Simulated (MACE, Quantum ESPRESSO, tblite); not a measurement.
# Pressure against volume in rock-salt LaS, size series (64 atoms), MACE MP-0b3 medium

The cell holds 64 atoms: 32 La and 32 S. Its edges and angles: a = 11.708 Å, b = 11.708 Å, c = 11.708 Å, α = 90.0°, β = 90.0°, γ = 90.0°. It derives from LaS (rock-salt), repeated 2×2×2. Rock-salt LaS (a = 5.854 Å), 2 x 2 x 2 conventional cells; every coordinate displaced by a Gaussian of 0.03 Å. Then the atoms were relaxed with MACE MP-0b3 medium in the fixed cell.

Calculated with MACE MP-0b3 medium: MACE MP-0b3 medium, trained on PBE(+U) plane-wave data, no dispersion term. The unchanged cell has V0 = 25.077 Å³ an atom and P0 = 1.671 GPa. It is scaled evenly, with fractional positions held.

| volume (Å³/atom) | pressure (GPa) |
| --- | --- |
| 23.572 | 7.627 |
| 24.324 | ? |
| 25.829 | -0.6269 |
| 26.581 | -2.553 |

**Question.** Fit a second-order expansion in ln V to the rows given and interpolate to the withheld row.

**Working.**

To second order in u = ln(V/V0), P = P0 − B u + ½ B B′ u², with B the bulk modulus at V0 and B′ its pressure derivative. So v = (P − P0)/u is a line in u, with intercept −B and slope ½ B B′.

| u | v (GPa) |
| --- | --- |
| -0.0618754 | -96.2563 |
| 0.0295588 | -77.7400 |
| 0.0582689 | -72.4881 |

With n = 3: mean u = 0.00865077, mean v = -82.1615, Σ(u − ū)² = 0.0078730, Σ(u − ū)(v − v̄) = 1.5665. Slope b = 1.5665 / 0.0078730 = 198.97; intercept a = v̄ − b ū = -83.883.

So B = 83.9 GPa and B′ = 2b/B = 4.7. At the withheld volume u = -0.03046, v = a + b u = -89.94 GPa, and P = P0 + u v.

Prediction at 24.324: 4.411 GPa. The run gave 4.399 GPa, so the fit is high by 0.011 GPa (0.25 % of the value).

B′ = 4.7 rests on three points. Among the rows given, the largest miss of the fit is at 26.581, by 0.012 GPa (0.11 % of the range of the table).

Limits: Static cells at zero temperature, with the cell shape held.

Measured cost of this study's runs, whether or not they are used above (MACE, LaS, 64 atoms), on shared hosts:

| run | hardware | runs | wall time |
| --- | --- | --- | --- |
| relaxation | 8 threads of Arm Neoverse V2 | 1 | 12 s |
| single point | 1 thread of Arm Neoverse V2 | 5 | 6 to 6.2 s each |

[Hosts, paths, dates, database ids (printed as entryN), source tags and the programs' standing remarks are cut or masked in the printed files.]

[This study's Quantum ESPRESSO runs used version 7.5.]
